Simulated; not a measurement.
## Charge state 0 of V_O (site 1) in B2O3 (Cmc2_1)

Wanted: the geometry of V_O (site 1) at charge 0 in B2O3 (Cmc2_1), and the states that it brings. We take a cell of 40 host atoms with 1 O taken out.

Main program and level: unnamed code; plane-wave PAW DFT, PBEsol and HSE06; relaxation and single points of a defect supercell.

## 1. The starting structure

The cell holds 39 atoms: 16 B and 23 O. Cell: a = 6.203 Å, b = 8.851 Å, c = 9.090 Å, α = 40.4°, β = 67.7°, γ = 71.9°. It derives from B2O3 (space group Cmc2_1). Nearest the centre at fractional (0.622, 0.378, 0.622): B8 at 1.38 Å, B10 at 1.38 Å, O30 at 2.37 Å, O35 at 2.37 Å, O34 at 2.41 Å, O28 at 2.41 Å, O25 at 2.44 Å, O37 at 2.44 Å.

Known beforehand: the electronic dielectric constant, (3.12, 2.97, 3.02), and the static one, (6.32, 6.24, 6.26), from a response run on this crystal (DFPT, PBEsol) at that run's own cell.

The cell's shortest repeat is 6.2 Å.

## 2. The atoms on their starting sites, PBEsol

This run solves the electrons self-consistently at fixed geometry.

Input file q0.ideal/input.yaml:

```yaml
crystal:
  lattice:
    - [0.0, -4.62425029, -4.13440522]
    - [7.82613652, 0.0, -4.13440522]
    - [7.82613652, -4.62425029, 0.0]
  atoms:
    - { symbol: B, position: [0.05418, 0.378129, 0.287008] }
    - { symbol: B, position: [0.05418, 0.378129, 0.787008] }
    - { symbol: B, position: [0.55418, 0.878129, 0.287008] }
    - { symbol: B, position: [0.55418, 0.878129, 0.787008] }
    - { symbol: B, position: [0.128129, 0.80418, 0.030683] }
    - { symbol: B, position: [0.128129, 0.80418, 0.530683] }
    - { symbol: B, position: [0.628129, 0.30418, 0.030683] }
    - { symbol: B, position: [0.628129, 0.30418, 0.530683] }
    - { symbol: B, position: [0.462992, 0.469317, 0.19582] }
    - { symbol: B, position: [0.462992, 0.469317, 0.69582] }
    - { symbol: B, position: [0.962992, 0.969317, 0.19582] }
    - { symbol: B, position: [0.962992, 0.969317, 0.69582] }
    - { symbol: B, position: [0.219317, 0.212992, 0.121871] }
    - { symbol: B, position: [0.219317, 0.212992, 0.621871] }
    - { symbol: B, position: [0.719317, 0.712992, 0.121871] }
    - { symbol: B, position: [0.719317, 0.712992, 0.621871] }
    - { symbol: O, position: [0.127588, 0.372402, 0.127598] }
    - { symbol: O, position: [0.127588, 0.372402, 0.627598] }
    - { symbol: O, position: [0.627588, 0.872402, 0.127598] }
    - { symbol: O, position: [0.627588, 0.872402, 0.627598] }
    - { symbol: O, position: [0.122402, 0.877588, 0.122412] }
    - { symbol: O, position: [0.122402, 0.877588, 0.622412] }
    - { symbol: O, position: [0.622402, 0.377588, 0.122412] }
    - { symbol: O, position: [0.622402, 0.377588, 0.622412] }
    - { symbol: O, position: [0.460547, 0.120849, 0.169746] }
    - { symbol: O, position: [0.460547, 0.120849, 0.669746] }
    - { symbol: O, position: [0.960547, 0.620849, 0.169746] }
    - { symbol: O, position: [0.960547, 0.620849, 0.669746] }
    - { symbol: O, position: [0.370849, 0.710547, 0.498859] }
    - { symbol: O, position: [0.370849, 0.710547, 0.998859] }
    - { symbol: O, position: [0.870849, 0.210547, 0.498859] }
    - { symbol: O, position: [0.870849, 0.210547, 0.998859] }
    - { symbol: O, position: [0.080254, 0.001141, 0.289453] }
    - { symbol: O, position: [0.080254, 0.001141, 0.789453] }
    - { symbol: O, position: [0.580254, 0.501141, 0.289453] }
    - { symbol: O, position: [0.580254, 0.501141, 0.789453] }
    - { symbol: O, position: [0.251141, 0.330254, 0.379151] }
    - { symbol: O, position: [0.251141, 0.330254, 0.879151] }
    - { symbol: O, position: [0.751141, 0.830254, 0.379151] }
    - { symbol: O, position: [0.751141, 0.830254, 0.879151] }
  supercell: [1, 1, 1]
  defects: [{ vacancy: 23 }]
basis:
  ecutwfc: 420
  xc_grid: 2
hamiltonian:
  xc: pbesol
kpoints:
  mp_grid: { grid: [1, 1, 1] }
scf:
  occupations: { method: fermi_dirac, width: 0.01 }
  max_iter: 80
output:
  forces: true
  charged_corrections:
    epsilon: [3.12, 2.97, 3.02]
    static_epsilon: [6.32, 6.24, 6.26]
    defect_position: [0.622402, 0.377588, 0.622412]
  eigenvalues: true
checkpoint:
  write: "../q0.ideal.run"
  compress: false
  write_wavefunctions: false
  write_every: 100000
```

Command:

```sh
> dft run input.yaml --threads 4 --pin off --max-ram 9420MiB --backend cpu --events-out ev --progress --plain --runs-dir out
```

Numbers of over 12 decimals in the logs are rounded to 6 here.

Log:

```text
[... repeated set-up lines and file paths are left out, and long positions are rounded to six places ...]
Warning: the atoms were moved onto the symmetric positions of the space group found under crystal.symmetry.tolerance 1.0e-5 (fractional; [...]
Engine: dft, aarch64-unknown-linux-gnu
Pseudopotentials: kind: paw
Pseudopotential: B, paw, valence charge 3, recommended cutoff 420 eV (normal), B.paw
Pseudopotential: O, paw, valence charge 6, recommended cutoff 420 eV (normal), O.paw
Functional definition: PBEsol
  exchange = pbesol_x
  correlation = pbesol_c
Crystal: 39 atoms, lattice volume = 299.248 Å³
Basis set: ecut = 420 eV, 5865 PW (Γ), exchange–correlation on 90×120×128 points (8 copies of the dense FFT grid, shifted against one another)
Bands: 132, of which v1, the nominal top of the filled ones, is band 93 counted from 1 (92 counted from 0)
Symmetry: 2 space group operations
Space group: Cm (ITA 8), of the structure as read, at distance tolerance 6.7e-5 Å
k-points: 1
Non-local potential: B, projectors of the file, l = 0: 2, l = 1: 2, l = 2: 1
Non-local potential: O, projectors of the file, l = 0: 2, l = 1: 2, l = 2: 1
PAW form: soft (Blöchl's): semilocal exchange-correlation on the pseudo side does not see the compensation charge
PAW frozen core: B, regenerated for the run's functional, and the local potential with it (the file was generated under x = pbe(κ = 0.804, μ = 0.219515), c = pbe(β = 0.066725))
PAW frozen core: O, regenerated for the run's functional, and the local potential with it (the file was generated under x = pbe(κ = 0.804, μ = 0.219515), c = pbe(β = 0.066725))
PAW one-centre angular grid: B, 110 points (default); XC on 64 Gauss nodes
PAW one-centre angular grid: O, 110 points (default); XC on 64 Gauss nodes
Initial density: superposition of atomic densities (neutral atoms: chi_scale 0, normalization atom), corrected by the library's trained network
Initial wavefunctions: pseudopotential atomic-orbital guess
Functional: x = pbesol(κ = 0.804, μ = 0.123457), c = pbesol(β = 0.046)
SCF iter   1: F=—  HF=-15374.701059 eV  |F-HF|=—  |Δ(HF+E_count)|=         —  Δρ=1.36e-2  dr2=8.46e-1  ethr=1.77e-3  ⟨swp⟩=6.0  Hψ=572  notcnv=0  defer=6
preconditioner: auto → Resta (q_TF=auto, 2.520 Å⁻¹)  ε∞=3.4  [insulator: Δε(μ)=4.599 eV  Ē_g=18.938 eV  σ=0.010 eV  W_gap=1.00  n_scr=86 (ndim 8)  ℏωp=29.3 eV  f_vac=0.047  D(μ)=0.00/eV (n_scr^D=0)  ε∞_Penn≈3.4]
SCF iter   2: F=—  HF=-15374.462649 eV  |F-HF|=—  |Δ(HF+E_count)|=   2.38e-1  Δρ=4.64e-3  dr2=1.58e-1  ethr=4.55e-4  ⟨swp⟩=4.0  Hψ=227  notcnv=0  defer=35
SCF iter   3: F=—  HF=-15374.409623 eV  |F-HF|=—  |Δ(HF+E_count)|=   5.30e-2  Δρ=2.02e-3  dr2=2.42e-2  ethr=8.50e-5  ⟨swp⟩=4.0  Hψ=158  notcnv=0  defer=10
automatic band count: iteration 3 solves 107 bands in place of 132: the levels show a gap, and the empty bands left out lie too high to hold charge; the band table lists the bands solved (type scf.n_extra_bands for more)
SCF iter   4: F=—  HF=-15374.401635 eV  |F-HF|=—  |Δ(HF+E_count)|=   7.99e-3  Δρ=6.19e-4  dr2=1.57e-3  ethr=1.30e-5  ⟨swp⟩=4.0  Hψ=172  notcnv=0  defer=9
SCF iter   5: F=—  HF=-15374.401815 eV  |F-HF|=—  |Δ(HF+E_count)|=   1.81e-4  Δρ=2.43e-4  dr2=1.51e-4  ethr=8.46e-7  ⟨swp⟩=2.0  Hψ=169  notcnv=0  defer=9
SCF iter   6: F=—  HF=-15374.401858 eV  |F-HF|=—  |Δ(HF+E_count)|=   4.27e-5  Δρ=1.57e-4  dr2=5.57e-5  ethr=8.13e-8  ⟨swp⟩=2.0  Hψ=186  notcnv=0  defer=9
SCF iter   7: F=—  HF=-15374.401930 eV  |F-HF|=—  |Δ(HF+E_count)|=   7.25e-5  Δρ=2.09e-5  dr2=1.27e-6  ethr=3.00e-8  ⟨swp⟩=2.0  Hψ=186  notcnv=0  defer=9
SCF iter   8: F=—  HF=-15374.401932 eV  |F-HF|=—  |Δ(HF+E_count)|=   1.46e-6  Δρ=7.44e-6  dr2=1.47e-7  ethr=6.84e-10  ⟨swp⟩=2.0  Hψ=168  notcnv=0  defer=9
SCF iter   9: F=-15374.401932 eV  HF=-15374.401932 eV  |F-HF|=2.20e-8  |Δ(HF+E_count)|=   7.06e-8  Δρ=4.43e-6  dr2=4.18e-8  ethr=5.38e-11  ⟨swp⟩=13.0  Hψ=468  notcnv=0
SCF 1 converged in 9 iterations: F = -15374.401932 eV  dr2 = 4.18e-8
  greatest PAW one-centre occupation: 0.861 electrons in one spin orbital (limit 2), on the O atom at site 19 (counted from 0), in its partial waves of l = 0
SCF converged after 9 iterations
Free energy (F): -15374.401932 eV
Harris-Foulkes:  -15374.401932 eV  (|F-HF|=2.20e-8)
Internal energy: -15374.401932 eV  (E = F + TS)
E sigma→0 (E₀):  -15374.401932 eV
Fermi energy:    10.157577 eV
--- Per-component energies (eV) ---
  E_band       = -482.925656
  E_kinetic    = 4857.858908
  E_local      = -9786.013021  (includes V_loc(G=0)·N_el)
  E_nonlocal   = 1295.954969
  E_hartree    = 3396.063262
  E_xc         = -2179.091097
  E_vxc        = -2750.297570  (∫ρ·V_xc dr)
  E_paw        = -4735.389243  (= ΣΔE_a)
  E_vpaw       = -892.617061  (= ΣTr[D̂ρ^β])
  E_aug_tail   = 0.059246  (compensation charges beyond the density's cutoff)
  E_ewald      = -8224.891952
  E_core_change = 1.046997  (= ΣΔE_core)
  E_smearing   = -0.000000  (= −TS)
  E_closure    = -0.000000  (closes the sum)
  Σ components = -15374.401932   (vs F -15374.401932, Δ=0.00e0)
--- Forces (eV/Å), atoms counted from 1 ---
  atom   1  B      0.04265041     0.08378456    -0.17923095
  atom   2  B     -0.10175533     0.02084284    -0.11255656
  atom   3  B     -0.09297216    -0.05223504     0.10776887
  [... 4 atoms left out ...]
  atom   8  B      1.69103204     0.33501376     0.10422110
  [... 1 atom left out ...]
  atom  10  B     -1.69103204     0.33501376     0.10422110
  [... 4 atoms left out ...]
  atom  15  B      0.09297216    -0.05223504     0.10776887
  [... 9 atoms left out ...]
  atom  25  O      0.02187167    -0.16373160    -0.36693897
  [... 2 atoms left out ...]
  atom  28  O     -0.08094987    -0.30947759     0.03337238
  [... 1 atom left out ...]
  atom  30  O      0.58346667     0.20239969     0.17618766
  [... 3 atoms left out ...]
  atom  34  O      0.08094987    -0.30947759     0.03337238
  atom  35  O     -0.58346667     0.20239969     0.17618766
  [... 1 atom left out ...]
  atom  37  O     -0.02187167    -0.16373160    -0.36693897
  [... 2 atoms left out ...]
  max |Σ_I F_I| component: 2.47e-5 eV/Å
--- Band table (eV) ---
  k-point 0: bands = ["-16.4847", "-16.1087", "-14.6078", "-14.5761", [... 99 left out ...] "15.2166", "15.4632", "15.5053", "15.7208"]
```

Wall time 1.4 s (4 threads of Arm Neoverse V1, shared host); peak memory 0.45 GiB.

## 3. Geometry

Random displacements of about 0.05 Å break the site symmetry at the start, so that the relaxation can reach a distorted minimum if there is one.

q0.relax/input.yaml, as its differences from q0.ideal/input.yaml of step 2:

```diff
@@ -56,3 +56,3 @@
 scf:
-  occupations: { method: fermi_dirac, width: 0.01 }
+  occupations: { method: fixed }
   max_iter: 80
@@ -64,7 +64,10 @@
     defect_position: [0.622402, 0.377588, 0.622412]
-  eigenvalues: true
+relax:
+  f_tol: 0.02
+  max_steps: 60
+  random_displacement: { amplitude: 0.05, seed: 25 }
 checkpoint:
-  write: "../q0.ideal.run"
+  write: "../q0.relax.run"
   compress: false
-  write_wavefunctions: false
+  write_wavefunctions: true
   write_every: 100000
```

Log:

```text
[...]
Crystal: 39 atoms, lattice volume = 299.248 Å³
Basis set: ecut = 420 eV, 5865 PW (Γ), exchange–correlation on 90×120×128 points (8 copies of the dense FFT grid, shifted against one another)
Bands: 132, of which v1, the nominal top of the filled ones, is band 93 counted from 1 (92 counted from 0)
Symmetry: 1 space group operations
k-points: 1
[...]
SCF iter   1: F=—  HF=-15373.323208 eV  |F-HF|=—  |Δ(HF+E_count)|=         —  Δρ=1.31e-2  dr2=6.75e-1  ethr=1.77e-3  ⟨swp⟩=6.0  Hψ=444  notcnv=0  defer=36
[...]
SCF iter   7: F=-15373.100284 eV  HF=-15373.100283 eV  |F-HF|=1.08e-6  |Δ(HF+E_count)|=   1.15e-5  Δρ=2.37e-5  dr2=1.98e-6  ethr=5.38e-9  ⟨swp⟩=4.0  Hψ=371  notcnv=0
SCF 1 converged in 7 iterations: F = -15373.100284 eV  dr2 = 1.98e-6
[...]
relax step   1: F+E_penalty+E_count = -15373.10028385 eV  Δ(F+E_penalty+E_count) = +0.000e0 eV  max|allowed force component| = 2.695e0 eV/Å  Δτ_max = 0.0000 Å  (7 SCF iters, dr2 threshold 1.00e-5 eV, accepted)
[...]
relax step   2: F+E_penalty+E_count = -15374.38232968 eV  Δ(F+E_penalty+E_count) = -1.282e0 eV  max|allowed force component| = 1.686e0 eV/Å  Δτ_max = 0.1326 Å  (6 SCF iters, dr2 threshold 1.00e-4 eV, accepted)
relax step   3: F+E_penalty+E_count = -15374.96448620 eV  Δ(F+E_penalty+E_count) = -5.822e-1 eV  max|allowed force component| = 2.959e-1 eV/Å  Δτ_max = 0.1514 Å  (6 SCF iters, dr2 threshold 1.00e-4 eV, accepted)
relax step   4: F+E_penalty+E_count = -15374.99786077 eV  Δ(F+E_penalty+E_count) = -3.337e-2 eV  max|allowed force component| = 6.129e-2 eV/Å  Δτ_max = 0.0328 Å  (5 SCF iters, dr2 threshold 5.47e-6 eV, accepted)
[...]
relax step   5: F+E_penalty+E_count = -15374.99904765 eV  Δ(F+E_penalty+E_count) = -1.187e-3 eV  max|allowed force component| = 1.325e-2 eV/Å  Δτ_max = 0.0053 Å  (6 SCF iters, accepted)
NSCF: frozen V_eff on 1 k-points
the band table was solved once a step of the walk had ended and its energy, with any forces and stress, was formed, with the checks that follow a solve (766 applications of the Hamiltonian). They found nothing against the state; [...]
SCF converged after 6 iterations
Free energy (F): -15374.999048 eV
[...]
Internal energy: -15374.999048 eV  (E = F + TS)
E sigma→0 (E₀):  -15374.999048 eV
Fermi energy:    6.274175 eV
[...]
--- Forces (eV/Å), atoms counted from 1 ---
  atom   1  B      0.00363448     0.00127568    -0.00552079
  atom   2  B      0.00344848     0.01032561     0.00509067
  atom   3  B      0.00263948    -0.00360253    -0.00427576
  atom   4  B     -0.00569144    -0.00691378     0.00653514
  atom   5  B     -0.00364647     0.00249430     0.00466303
  atom   6  B      0.00864475     0.00355487     0.00427088
  atom   7  B     -0.00287378    -0.00196936    -0.00633836
  atom   8  B     -0.01094281     0.00138219     0.00188269
  atom   9  B     -0.00183191     0.00537277     0.00263885
  atom  10  B      0.00753101     0.00687946    -0.00312815
  atom  11  B     -0.00334175    -0.00123704     0.00460562
  atom  12  B      0.00377146    -0.00451254    -0.00346793
  atom  13  B      0.01130945    -0.00387241     0.00429796
  atom  14  B     -0.00647108     0.00718387     0.00825474
  atom  15  B     -0.00483457     0.00203580    -0.00658396
  atom  16  B     -0.00338410    -0.00002638    -0.00658609
  atom  17  O     -0.00877301    -0.00065052    -0.00363284
  atom  18  O      0.00116009     0.00014031    -0.00223629
  atom  19  O      0.00237859     0.00297767     0.00338312
  atom  20  O      0.00253430     0.00098136     0.00061456
  atom  21  O      0.00616034    -0.00611804    -0.00619594
  atom  22  O     -0.00571935    -0.00157992     0.00080351
  atom  23  O     -0.00054586     0.00118092    -0.00221468
  atom  24  O     -0.00266969    -0.00003798    -0.00003469
[...]
atom  32  O     -0.00489241    -0.00452621     0.00039085
  atom  33  O     -0.00101743     0.00027707     0.00097953
  atom  34  O      0.01147780    -0.01324749    -0.00141696
  atom  35  O     -0.00617091     0.00244195     0.00493403
  atom  36  O      0.00205256    -0.00181247     0.00125528
  atom  37  O     -0.00737856    -0.00015003    -0.00788758
  atom  38  O      0.00060695     0.00426659     0.00301648
  atom  39  O      0.00267032     0.00201766     0.00167758
  max |Σ_I F_I| component: 2.26e-5 eV/Å
--- Band table (eV) ---
[...]
--- Relaxed structure (5 steps of the walk, 5 accepted, 0 SCFs on fresh bases) ---
  F+E_penalty+E_count = -15374.99904765 eV   max|allowed force component| = 1.325e-2 eV/Å
  atoms:
    - { symbol: B, position: [0.048852, 0.379138, 0.291820] }
    - { symbol: B, position: [0.055540, 0.378742, 0.786411] }
    - { symbol: B, position: [0.554550, 0.878601, 0.286562] }
    - { symbol: B, position: [0.554620, 0.878776, 0.787438] }
    - { symbol: B, position: [0.130448, 0.804598, 0.031474] }
    - { symbol: B, position: [0.128401, 0.804809, 0.530843] }
    - { symbol: B, position: [0.629999, 0.304411, 0.025972] }
    - { symbol: B, position: [0.608121, 0.320748, 0.544292] }
    - { symbol: B, position: [0.463375, 0.469771, 0.195977] }
    - { symbol: B, position: [0.472375, 0.456449, 0.680013] }
    - { symbol: B, position: [0.965723, 0.969297, 0.196069] }
    - { symbol: B, position: [0.959743, 0.974757, 0.696294] }
    - { symbol: B, position: [0.220017, 0.213288, 0.121950] }
    - { symbol: B, position: [0.220017, 0.214290, 0.622019] }
    - { symbol: B, position: [0.719086, 0.714071, 0.122161] }
    - { symbol: B, position: [0.719037, 0.708999, 0.621528] }
    - { symbol: O, position: [0.117027, 0.364277, 0.138188] }
    - { symbol: O, position: [0.119947, 0.375020, 0.625700] }
    - { symbol: O, position: [0.631052, 0.877425, 0.123261] }
    - { symbol: O, position: [0.618853, 0.862669, 0.636360] }
    - { symbol: O, position: [0.123525, 0.876397, 0.124320] }
    - { symbol: O, position: [0.115886, 0.890273, 0.612776] }
    - { symbol: O, position: [0.618201, 0.387743, 0.110621] }
    - { symbol: O, position: [0.460451, 0.120847, 0.171013] }
    - { symbol: O, position: [0.459587, 0.125753, 0.673143] }
    - { symbol: O, position: [0.961195, 0.622746, 0.169645] }
    - { symbol: O, position: [0.961747, 0.621215, 0.671110] }
    - { symbol: O, position: [0.374744, 0.707017, 0.497155] }
    - { symbol: O, position: [0.371527, 0.711946, 1.000919] }
    - { symbol: O, position: [0.861706, 0.222636, 0.512121] }
    - { symbol: O, position: [0.874186, 0.209755, 1.000685] }
    - { symbol: O, position: [0.083570, -0.000136, 0.288712] }
    - { symbol: O, position: [0.084077, -6.0119783065269716e-5, 0.790987] }
    - { symbol: O, position: [0.578286, 0.503483, 0.293720] }
    - { symbol: O, position: [0.595575, 0.488731, 0.778072] }
    - { symbol: O, position: [0.253366, 0.329555, 0.379574] }
    - { symbol: O, position: [0.257660, 0.327682, 0.874932] }
    - { symbol: O, position: [0.752818, 0.831123, 0.377936] }
    - { symbol: O, position: [0.751727, 0.829626, 0.879891] }
```

The job ended after 5.4 s (4 threads; peak memory 0.47 GiB).

Step by step:

```
step  energy less that of the first step (eV)  largest force component (eV/Å)
   1                                   0.0000                          2.6946
   2                                  -1.2820                          1.6860
   3                                  -1.8642                          0.2959
   4                                  -1.8976                          0.0613
   5                                  -1.8988                          0.0132
```

The atoms that moved most (Å, from the sites as typed, ahead of the random displacement, the mean shift of all atoms taken out):

```
atom      dx      dy      dz  length
  B8   0.231   0.029   0.016   0.233
 B10  -0.230   0.029   0.016   0.232
 O30   0.193  -0.020  -0.011   0.194
 O35  -0.192  -0.019  -0.011   0.193
 O17   0.014  -0.001   0.079   0.080
 O22   0.018   0.074  -0.024   0.080
 O20  -0.013  -0.001   0.078   0.079
 O23  -0.018   0.073  -0.023   0.079
```

Final coordinates:

```xyz
39
Lattice="0.0000 -4.6243 -4.1344 7.8261 0.0000 -4.1344 7.8261 -4.6243 0.0000" Properties=species:S:1:pos:R:3 pbc="T T T"
B     5.2510   -1.5754   -1.7695
B     9.1186   -3.8934   -1.7955
B     9.1187   -3.8895   -5.9252
B    13.0400   -6.2060   -5.9262
B     6.5432   -0.7488   -3.8659
B    10.4530   -3.0485   -3.8583
B     2.5856   -3.0334   -3.8632
B     6.7699   -5.3290   -3.8403
B     5.2102   -3.0490   -3.8580
B     8.8941   -5.3289   -3.8401
B     9.1203   -5.3724   -8.0002
B    13.0779   -7.6579   -7.9980
B     2.6236   -1.5813   -1.7915
B     6.5451   -3.8938   -1.7956
B     6.5445   -3.8901   -5.9252
B    10.4129   -6.1991   -5.9041
O     3.9324   -1.1802   -1.9899
O     7.8318   -3.4481   -2.0464
O     7.8315   -3.4881   -6.2367
O    11.7316   -5.8044   -6.1252
O     7.8317   -1.1461   -4.1341
O    11.7631   -3.3695   -4.1599
O     3.9003   -3.3703   -4.1590
O     2.2841   -2.9200   -2.4033
O     6.2523   -5.2380   -2.4200
O     6.2014   -5.2293   -6.5487
O    10.1139   -7.5507   -6.5446
O     9.4240   -4.0319   -4.4724
O    13.4051   -6.3465   -4.4795
O     5.7503   -6.3529   -4.4831
O     9.4731   -8.6699   -4.4815
O     2.2584   -1.7215   -0.3449
O     6.1899   -4.0465   -0.3474
O     6.2390   -4.0324   -4.4725
O     9.9142   -6.3521   -4.4830
O     5.5497   -2.9269   -2.4100
O     9.4118   -5.2374   -2.4200
O     9.4623   -5.2289   -6.5487
O    13.3789   -7.5450   -6.5380
```

The largest force component ends at 0.0132 eV/Å, within the tolerance of 0.02 eV/Å. The energy fell by 1.90 eV, counted from the randomly displaced start.

Neighbours of the ideal centre at the end:

```
atom  distance (Å)
  B8         1.177
 B10         1.187
 O30         2.188
 O35         2.199
 O34         2.368
 O28         2.375
 O25         2.384
 O37         2.392
```

[end of part 1 of 2]

[Logs are printed without paths, hosts, clocks, repeated set-up lines and the standing remarks that a program may print on its own settings, such as how far it seeks lower states.]

[Hosts, paths, dates, database ids (printed as entryN), source tags and the programs' standing remarks are cut or masked in the printed files.]

[A defect's name tells the site on which it was built; relaxed atoms can leave that site.]

[For some hosts the program warned that the k-mesh of the response run may be too coarse for force constants and the static dielectric constant; such warnings are not shown here.]
